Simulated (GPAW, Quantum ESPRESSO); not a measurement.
# Near-edge structure at the O K edge of IrO2 (P4_2/mnm)

Aim: the O K edge of IrO2 (P4_2/mnm) by two routes, a Lanczos recursion (XSpectra) and a sum over empty bands (GPAW), to see which features are robust.

Main program and level: Quantum ESPRESSO 7.5; core-hole supercells, plane-wave PAW LDA, without spin-orbit coupling (first program; GPAW 26.7.0 follows as the second).

An experiment to compare with: “Lithium-Directed Transformation of Amorphous Iridium (Oxy)hydroxides To Produce Active Water Oxidation Catalysts” (2023, pmc:10037335). Amorphous iridium oxyhydroxide was heated with or without residual lithium carbonate, giving either a layered nanocrystalline lithium iridate or rutile IrO2. The products were characterised by diffraction, photoemission and X-ray absorption, and tested as oxygen evolution catalysts in acid. It reports O K-edge features by O K-edge NEXAFS, total electron yield on pelletized powder annealed in air at 500 C; the values are set beside the results at the end.

### Step 1. The starting structure

It takes space group P4_2/mnm (No. 136, tetragonal). Conventional cell: a = 4.505 Å, b = 4.505 Å, c = 3.159 Å, α = 90.00°, β = 90.00°, γ = 90.00°. Nearest to Ir lie 6 O at 1.96 to 2.00 Å. O has 3 Ir at 1.96 to 2.00 Å nearest. Farther neighbours and most contacts between anions are not listed.

### Step 2. The field without a hole (Quantum ESPRESSO)

A plain self-consistent run shows whether there is a gap, which decides the set-up of the core-hole run.

The PAW data sets are made with ld1.x, with reconstruction data.

scf.in reads:

```
&control
   calculation='scf', prefix='x', pseudo_dir='../pp', outdir='tmp', tprnfor=.true.
/
&system
   ibrav=0, nat=6, ntyp=3, nbnd=26
   ecutwfc=50, ecutrho=360
   occupations='smearing', smearing='mv', degauss=0.015
/
&electrons
   conv_thr=6.0e-08, electron_maxstep=120
   mixing_beta=0.5
/
ATOMIC_SPECIES
Ir 1.0 Ir.lda-n-kjpaw.UPF
O3 1.0 O.lda-n-kjpaw.UPF
O 1.0 O.lda-n-kjpaw.UPF
CELL_PARAMETERS angstrom
  4.50510000 0.00000000 0.00000000
  0.00000000 4.50510000 0.00000000
  0.00000000 0.00000000 3.15860000
ATOMIC_POSITIONS crystal
Ir   0.50000000 0.50000000 0.50000000
Ir   0.00000000 0.00000000 0.00000000
O3   0.80770000 0.19230000 0.50000000
O    0.69230000 0.69230000 0.00000000
O    0.19230000 0.80770000 0.50000000
O    0.30770000 0.30770000 0.00000000
K_POINTS automatic
6 6 8 0 0 0
```

Started as:

```bash
> OMP_NUM_THREADS=1 mpirun --oversubscribe --bind-to none -np 4 pw.x -nk 4 -in scf.in > scf.out
```

What it wrote:

```text
     [... banner and references ...]
using ibrav=0 with symmetry is DISCOURAGED, use correct ibrav instead

     G-vector sticks info
     --------------------

     Using Slab Decomposition

     bravais-lattice index     =            0
     lattice parameter (alat)  =       8.5134  a.u.
     unit-cell volume          =     432.6135 (a.u.)^3
     number of atoms/cell      =            6
     number of atomic types    =            3
     number of electrons       =        42.00
     number of Kohn-Sham states=           26
     kinetic-energy cutoff     =      50.0000  Ry
     charge density cutoff     =     360.0000  Ry
     scf convergence threshold =      6.0E-08
     mixing beta               =       0.5000
     number of iterations used =            8  plain     mixing
     Exchange-correlation= SLA  PZ   NOGX NOGC
                           (   1   1   0   0   0   0   0)

     celldm(1)=   8.513405  celldm(2)=   0.000000  celldm(3)=   0.000000
     celldm(4)=   0.000000  celldm(5)=   0.000000  celldm(6)=   0.000000

     crystal axes: (cart. coord. in units of alat)
               a(1) = (   1.000000   0.000000   0.000000 )
               a(2) = (   0.000000   1.000000   0.000000 )
               a(3) = (   0.000000   0.000000   0.701117 )

     reciprocal axes: (cart. coord. in units 2 pi/alat)
               b(1) = (  1.000000  0.000000  0.000000 )
               b(2) = (  0.000000  1.000000  0.000000 )
               b(3) = (  0.000000  0.000000  1.426296 )

     PseudoPot. #1 for Ir:     Pseudo is Projector augmented-wave + core cor, Zval =  9.0

     ../pp/O.lda-n-kjpaw.UPF
     Pseudo is Projector augmented-wave + core cor, Zval =  6.0
     Shape of augmentation charge: PSQ
     Using radial grid of 1095 points,  4 beta functions with:
                l(1) =   0
                l(2) =   0
                l(3) =   1
                l(4) =   1
     Q(r) pseudized with 0 coefficients

     ../pp/O.lda-n-kjpaw.UPF
     Pseudo is Projector augmented-wave + core cor, Zval =  6.0
     Shape of augmentation charge: PSQ
     Using radial grid of 1095 points,  4 beta functions with:
                l(1) =   0
                l(2) =   0
                l(3) =   1
                l(4) =   1
     Q(r) pseudized with 0 coefficients

     atomic species   valence    mass     pseudopotential
     Ir                9.00     1.00000     Ir( 1.00)
     O3                6.00     1.00000     O ( 1.00)
     O                 6.00     1.00000     O ( 1.00)

      4 Sym. Ops. (no inversion) found

   Cartesian axes

     site n.     atom                  positions (alat units)
         1        Ir     tau(   1) = (   0.5000000   0.5000000   0.3505583  )
         2        Ir     tau(   2) = (   0.0000000   0.0000000   0.0000000  )
         3        O3     tau(   3) = (   0.8077000   0.1923000   0.3505583  )
         4        O      tau(   4) = (   0.6923000   0.6923000   0.0000000  )
         5        O      tau(   5) = (   0.1923000   0.8077000   0.3505583  )
         6        O      tau(   6) = (   0.3077000   0.3077000   0.0000000  )

     number of k points=    65  Marzari-Vanderbilt smearing, width (Ry)=  0.0150
                       cart. coord. in units 2pi/alat
        k(    1) = (   0.0000000   0.0000000   0.0000000), wk =   0.0069444
        k(    2) = (   0.0000000   0.0000000   0.1782871), wk =   0.0138889
        k(    3) = (   0.0000000   0.0000000   0.3565741), wk =   0.0138889
        k(    4) = (   0.0000000   0.0000000   0.5348612), wk =   0.0138889
        k(    5) = (   0.0000000   0.0000000  -0.7131482), wk =   0.0069444
[...]
k(   63) = (   0.3333333  -0.3333333   0.3565741), wk =   0.0277778
        k(   64) = (   0.3333333  -0.3333333   0.5348612), wk =   0.0277778
        k(   65) = (   0.3333333  -0.3333333  -0.7131482), wk =   0.0138889

     Dense  grid:    49961 G-vectors     FFT dimensions: (  54,  54,  40)
[...]
3.4494   5.4452   6.4339   6.4339   6.7624   7.4838   7.4838   8.6490
[...]
14.9616  15.7860

          k = 0.0000 0.0000 0.3566 (  2585 PWs)   bands (ev):

[...]
14.2524  15.4618

          k = 0.0000 0.0000 0.5349 (  2606 PWs)   bands (ev):

[...]
13.7297  14.5153

          k = 0.0000 0.0000-0.7131 (  2606 PWs)   bands (ev):

[...]
14.0184  14.0184

          k = 0.0000 0.1667 0.0000 (  2601 PWs)   bands (ev):

[...]
k = 0.0000 0.1667-0.7131 (  2598 PWs)   bands (ev):

[...]
k = 0.0000 0.3333-0.7131 (  2588 PWs)   bands (ev):

[...]
k = 0.0000-0.5000 0.0000 (  2596 PWs)   bands (ev):

[...]
k = 0.0000-0.5000 0.1783 (  2586 PWs)   bands (ev):

[...]
k = 0.0000-0.5000 0.3566 (  2574 PWs)   bands (ev):

[...]
k = 0.0000-0.5000 0.5349 (  2564 PWs)   bands (ev):

[...]
k = 0.0000-0.5000-0.7131 (  2572 PWs)   bands (ev):

[...]
k = 0.1667 0.1667-0.7131 (  2590 PWs)   bands (ev):

[...]
k = 0.1667 0.3333-0.7131 (  2588 PWs)   bands (ev):

[...]
k = 0.1667-0.5000 0.0000 (  2588 PWs)   bands (ev):

[...]
k = 0.1667-0.5000-0.7131 (  2580 PWs)   bands (ev):

[...]
k = 0.3333 0.3333 0.1783 (  2584 PWs)   bands (ev):

[...]
k = 0.3333 0.3333 0.3566 (  2580 PWs)   bands (ev):

[...]
k = 0.3333 0.3333 0.5349 (  2585 PWs)   bands (ev):

[...]
k = 0.3333 0.3333-0.7131 (  2578 PWs)   bands (ev):

[...]
k = 0.3333-0.5000-0.7131 (  2572 PWs)   bands (ev):

[...]
k =-0.5000-0.5000 0.0000 (  2556 PWs)   bands (ev):

[...]
k =-0.5000-0.5000 0.1783 (  2568 PWs)   bands (ev):

[...]
k =-0.5000-0.5000 0.3566 (  2576 PWs)   bands (ev):

[...]
k =-0.5000-0.5000 0.5349 (  2596 PWs)   bands (ev):

[...]
k =-0.5000-0.5000-0.7131 (  2584 PWs)   bands (ev):

[...]
k = 0.1667-0.1667-0.7131 (  2590 PWs)   bands (ev):

[...]
k = 0.3333-0.1667-0.7131 (  2588 PWs)   bands (ev):

[...]
k = 0.3333-0.3333 0.1783 (  2584 PWs)   bands (ev):

[...]
k = 0.3333-0.3333 0.3566 (  2580 PWs)   bands (ev):

[...]
14.2400  15.2221

          k = 0.3333-0.3333 0.5349 (  2585 PWs)   bands (ev):

[...]
14.4951  15.3830

          k = 0.3333-0.3333-0.7131 (  2578 PWs)   bands (ev):

    -8.3439  -8.1983  -8.0270  -7.8750   2.6008   3.1020   3.1401   3.4096
     3.5614   4.9477   5.4409   5.4547   6.5749   6.9509   7.3337   8.0195
     9.0133   9.4894   9.5314  10.1763  10.7434  11.7076  12.5412  13.5105
    14.5151  15.4824

     the Fermi energy is    11.2620 ev

!    total energy              =   -1565.90967953 Ry
     total all-electron energy =    -71869.859583 Ry
     estimated scf accuracy    <          6.1E-09 Ry
     smearing contrib. (-TS)   =       0.00026454 Ry
     internal energy E=F+TS    =   -1565.90994407 Ry

     The total energy is F=E-TS. E is the sum of the following terms:
     one-electron contribution =      -3.06103954 Ry
     hartree contribution      =      40.75795282 Ry
     xc contribution           =     -75.78714960 Ry
     ewald contribution        =    -193.89312583 Ry
     one-center paw contrib.   =   -1333.92658192 Ry

     convergence has been achieved in  12 iterations

     Forces acting on atoms (cartesian axes, Ry/au):

     atom    1 type  1   force =    -0.00000028    0.00000028    0.00000000
     atom    2 type  1   force =     0.00000697   -0.00000697    0.00000000
     atom    3 type  2   force =     0.00520767   -0.00520767    0.00000000
     atom    4 type  3   force =    -0.00520681   -0.00521064    0.00000000
     atom    5 type  3   force =    -0.00521817    0.00521817    0.00000000
     atom    6 type  3   force =     0.00521064    0.00520681    0.00000000

     Total force =     0.014738     Total SCF correction =     0.000069

     XML data file, charge density, pseudopotentials, collected wavefunctions

=------------------------------------------------------------------------------=
   JOB DONE.
=------------------------------------------------------------------------------=
```

Run time: 18 s. Hardware: 4 MPI ranks of Intel Xeon 6975P-C (Granite Rapids), shared host; peak memory 0.14 GiB.

Absorbing atoms carry a label of their own (element plus a letter or digit), as the spectrum program needs them as separate species.

The mesh shows no gap, so the system is treated as a metal and the core electron is put at the Fermi level (neutral cell).

### Step 3. Spectrum without a core hole, O atom 3 (Quantum ESPRESSO)

Without a hole the spectrum is the empty density of states of the right symmetry on the absorber, weighted by matrix elements. It needs only the small cell and serves as the baseline.

The absorber has 1 Ir at 1.96 Å and 2 Ir at 2.00 Å (distorted trigonal planar, site symmetry m2m).

xspectra.in reads:

```
&input_xspectra
   calculation='xanes_dipole', edge='K'
   prefix='x', outdir='tmp', xiabs=2, xe0=11.262
   xonly_plot=.false., x_save_file='xanes.sav'
   xniter=3000, xcheck_conv=20, xerror=0.005
   xcoordcrys=.false., xepsilon(1)=1, xepsilon(2)=0, xepsilon(3)=0
/
&plot
   xnepoint=413, xemin=-10, xemax=45, terminator=.true., cut_occ_states=.true.
   xgamma=0.4
/
&pseudos
   filecore='../O.wfc'
/
&cut_occ
   cut_desmooth=0.1, cut_stepl=0.05, cut_stepu=0.05, cut_ierror=1e-5
/
7 7 9 0 0 0
```

Started as:

```bash
> OMP_NUM_THREADS=1 mpirun --oversubscribe --bind-to none -np 4 xspectra.x -nk 4 -in xspectra.in > xspectra.out
```

What it wrote:

```text
     [... banner and references ...]
Reading input_file

     calculation: xanes_dipole

     xepsilon  [cartesian coordinates]:   1.000000   0.000000   0.000000

     xonly_plot: FALSE
        => complete calculation: Lanczos + spectrum plot

     filecore (core-wavefunction file): ../O.wfc

     main plot parameters:
        cut_occ_states: TRUE
        gamma_mode:  constant
        -> using xgamma [eV]:  0.40
        xemin [eV]: -10.00
        xemax [eV]:  45.00
        xnepoint:  413
        xe0 [eV]:  11.262000 (energy zero read in input file)

[...]
Results of STEP 1 successfully written in x_save_file
     x_save_file name:
     ->  xanes.sav
     x_save_file version:  2

     ... End STEP 1 ...

     ... Begin STEP 2 ...

     The spectrum is calculated using the following parameters:
        xe0 [eV]:   11.2620
        the occupied states are elimintate from the spectrum
        xemin [eV]: -10.00
        xemax [eV]:  45.00
        xnepoint:  413
        constant broadening parameter [eV]:    0.400
        Core level energy [eV]:  -543.1
         (from electron binding energy of neutral atoms in X-ray data booklet)

     Cross-section successfully written in xanes.dat

     ... End STEP 2 ...

                                END JOB XSpectra
```

The job ended after 74 s (4 MPI ranks; peak memory 0.11 GiB).

The O K spectrum, O atom 3, no core hole (energy from the energy zero of the input (xe0, at the border of filled and empty states); intensity scaled to a mean of 1 over the first 20 eV; the points at xe0, where the cut of filled states can leave a spike, are interpolated; polarised curves are means over the symmetry-equivalent atoms):

```
E (eV)  isotropic  ε ⊥ c  ε ∥ c
  -2.0       0.08   0.10   0.06
  -1.0       0.19   0.24   0.09
   0.0       0.96   1.33   0.20
   1.0       0.78   0.94   0.48
   2.0       1.04   0.80   1.50
   3.0       1.67   1.11   2.80
   4.0       2.09   1.67   2.93
   5.0       0.83   0.87   0.75
   6.0       0.44   0.43   0.45
   7.0       0.54   0.53   0.57
   8.0       0.89   0.88   0.90
   9.0       1.28   1.18   1.48
  10.0       1.45   1.18   1.99
  11.0       1.52   1.13   2.29
  12.0       1.07   0.94   1.32
  13.0       1.33   1.57   0.85
  14.0       1.24   1.57   0.59
  15.0       0.93   1.14   0.50
  16.0       0.67   0.77   0.46
  17.0       0.51   0.52   0.49
  18.0       0.51   0.38   0.76
  19.0       0.38   0.30   0.54
  20.0       0.41   0.40   0.41
  21.0       0.47   0.55   0.30
  22.0       0.69   0.86   0.35
  23.0       0.55   0.66   0.33
  24.0       0.45   0.47   0.39
  25.0       0.47   0.43   0.56
  26.0       0.67   0.70   0.60
  27.0       0.59   0.64   0.49
  28.0       0.48   0.43   0.58
  29.0       0.54   0.44   0.75
  30.0       0.50   0.44   0.62
  31.0       0.54   0.43   0.76
  32.0       0.64   0.46   1.00
```

Main maxima below 24 eV (height): 0.3 eV (1.31), 3.8 eV (2.17), 10.7 eV (1.62), 12.8 eV (1.36), 14.0 eV (1.25) and 22.0 eV (0.69). A K edge sees empty p states; the first features are O p mixed into the empty d states of the Ir neighbours, and the broad ones above probably into the cations' higher empty bands.

### Step 4. Another broadening

The final state's lifetime shortens with energy, so measured features broaden above the edge; the saved Lanczos coefficients are redrawn with a width that grows.

xspectra_plot.in reads:

```
&input_xspectra
   calculation='xanes_dipole', edge='K'
   prefix='x', outdir='tmp', xiabs=2, xe0=11.262
   xonly_plot=.true., x_save_file='xanes.sav'
   xniter=3000, xcheck_conv=20, xerror=0.005
   xcoordcrys=.false., xepsilon(1)=1, xepsilon(2)=0, xepsilon(3)=0
/
&plot
   xnepoint=413, xemin=-10, xemax=45, terminator=.true., cut_occ_states=.true.
   gamma_mode='variable', gamma_energy(1)=4, gamma_energy(2)=25, gamma_value(1)=0.3, gamma_value(2)=2.5
/
&pseudos
   filecore='../O.wfc'
/
&cut_occ
   cut_desmooth=0.1, cut_stepl=0.05, cut_stepu=0.05, cut_ierror=1e-5
/
7 7 9 0 0 0
```

Started as:

```bash
> OMP_NUM_THREADS=1 xspectra.x -in xspectra_plot.in > xspectra_plot.out
```

What it wrote:

```text
     [... banner and references ...]
Reading input_file
     -------------------------------------------------------------------------

     calculation: xanes_dipole

     xonly_plot: TRUE
        => only the spectrum plot

     main plot parameters:
        cut_occ_states: TRUE
        gamma_mode:  variable
        -> first, constant up to point ( 4.00, 0.30) [eV]
        -> then, linear up to point (25.00, 2.50) [eV]
        -> finally, constant up to xemax
        xemin [eV]: -10.00
        xemax [eV]:  45.00
        xnepoint:  413
[...]
xemin [eV]: -10.00
        xemax [eV]:  45.00
        xnepoint:  413
        energy-dependent broadening parameter:
         -> first, constant up to point ( 4.00, 0.30) [eV]
         -> then, linear up to point (25.00, 2.50) [eV]
         -> finally, constant up to xemax
        Core level energy [eV]:  -543.1
         (from electron binding energy of neutral atoms in X-ray data booklet)

     Cross-section successfully written in xanes.dat

     -------------------------------------------------------------------------
                                END JOB XSpectra
     -------------------------------------------------------------------------
[key lines of the parts left out:]
Fermi level [eV]:  11.6153
```

It took 8.4 s on 1 MPI rank; peak memory 0.06 GiB.

With a Lorentzian half width 0.3 eV up to 4 eV, rising linearly to 2.5 eV at 25 eV, the maxima are 0.3 eV (1.51), 3.6 eV (2.33) and 10.4 eV (1.34).

### Step 5. Reference energy of the supercell (Quantum ESPRESSO)

The photon energy needs a difference of total energies, so the cell and mesh of the coming hole run are first run without a hole.

scf.in reads:

```
&control
   calculation='scf', prefix='x', pseudo_dir='../pp', outdir='tmp', tprnfor=.true.
/
&system
   ibrav=0, nat=12, ntyp=2, nbnd=52
   ecutwfc=50, ecutrho=360
   occupations='smearing', smearing='mv', degauss=0.015
/
&electrons
   conv_thr=1.2e-07, electron_maxstep=120
   mixing_beta=0.5
/
ATOMIC_SPECIES
Ir 1.0 Ir.lda-n-kjpaw.UPF
O 1.0 O.lda-n-kjpaw.UPF
CELL_PARAMETERS angstrom
  4.50510000 0.00000000 3.15860000
  0.00000000 4.50510000 3.15860000
  -4.50510000 0.00000000 3.15860000
ATOMIC_POSITIONS crystal
Ir   0.25000000 0.50000000 0.75000000
Ir   0.75000000 0.50000000 0.25000000
Ir   0.00000000 0.00000000 0.00000000
Ir   0.50000000 0.00000000 0.50000000
O    0.55770000 0.19230000 0.75000000
O    0.05770000 0.19230000 0.25000000
O    0.00000000 0.69230000 0.30770000
O    0.50000000 0.69230000 0.80770000
O    0.94230000 0.80770000 0.75000000
O    0.44230000 0.80770000 0.25000000
O    0.00000000 0.30770000 0.69230000
O    0.50000000 0.30770000 0.19230000
K_POINTS automatic
6 6 6 0 0 0
```

Started as:

```bash
> OMP_NUM_THREADS=1 mpirun --oversubscribe --bind-to none -np 4 pw.x -nk 4 -in scf.in > scf.out
```

What it wrote:

```text
     [... banner and references ...]
[banner, memory and clock lines left out]
Found identity + (  0.5000  0.0000  0.5000) symmetry
     This is a supercell, fractional translations are disabled
     using ibrav=0 with symmetry is DISCOURAGED, use correct ibrav instead

     G-vector sticks info

     bravais-lattice index     =            0
     lattice parameter (alat)  =      10.3974  a.u.
     unit-cell volume          =     865.2271 (a.u.)^3
[...]
atom    1 type  1   force =    -0.00000000    0.00000000    0.00000123
     atom    2 type  1   force =     0.00000000    0.00000000   -0.00000123
     atom    3 type  1   force =    -0.00000000   -0.00000000    0.00000000
[...]
atom   11 type  2   force =     0.00534347    0.00534347    0.00000000
     atom   12 type  2   force =     0.00534236    0.00534236    0.00000000

     Total force =     0.021352     Total SCF correction =     0.000245

     XML data file, charge density, pseudopotentials, collected wavefunctions
[key lines of the parts left out:]
!    total energy              =   -3131.81910202 Ry
the Fermi energy is    11.2759 ev
convergence has been achieved in  13 iterations
```

Run time: 66 s. Hardware: 4 MPI ranks; peak memory 0.25 GiB.

Reference energy: -1955678.505 eV with the cores included.

[end of part 1 of 5]

[Banner, clock and machine lines of the logs are left out without a mark of their own.]

[Logs are printed without paths, hosts, clocks, repeated set-up lines and the standing remarks that a program may print on its own settings, such as how far it seeks lower states.]

[Hosts, paths, dates, database ids (printed as entryN), source tags and the programs' standing remarks are cut or masked in the printed files.]

[Lists of maxima count a maximum above −3 eV only where it reaches 4 % of the highest in the window and stands out from its surroundings by 2 % of it (1.5 % where it reaches 55 %); shoulders and weaker maxima are passed over, and of the rest the first, up to two pre-edge ones and the few strongest are named.]
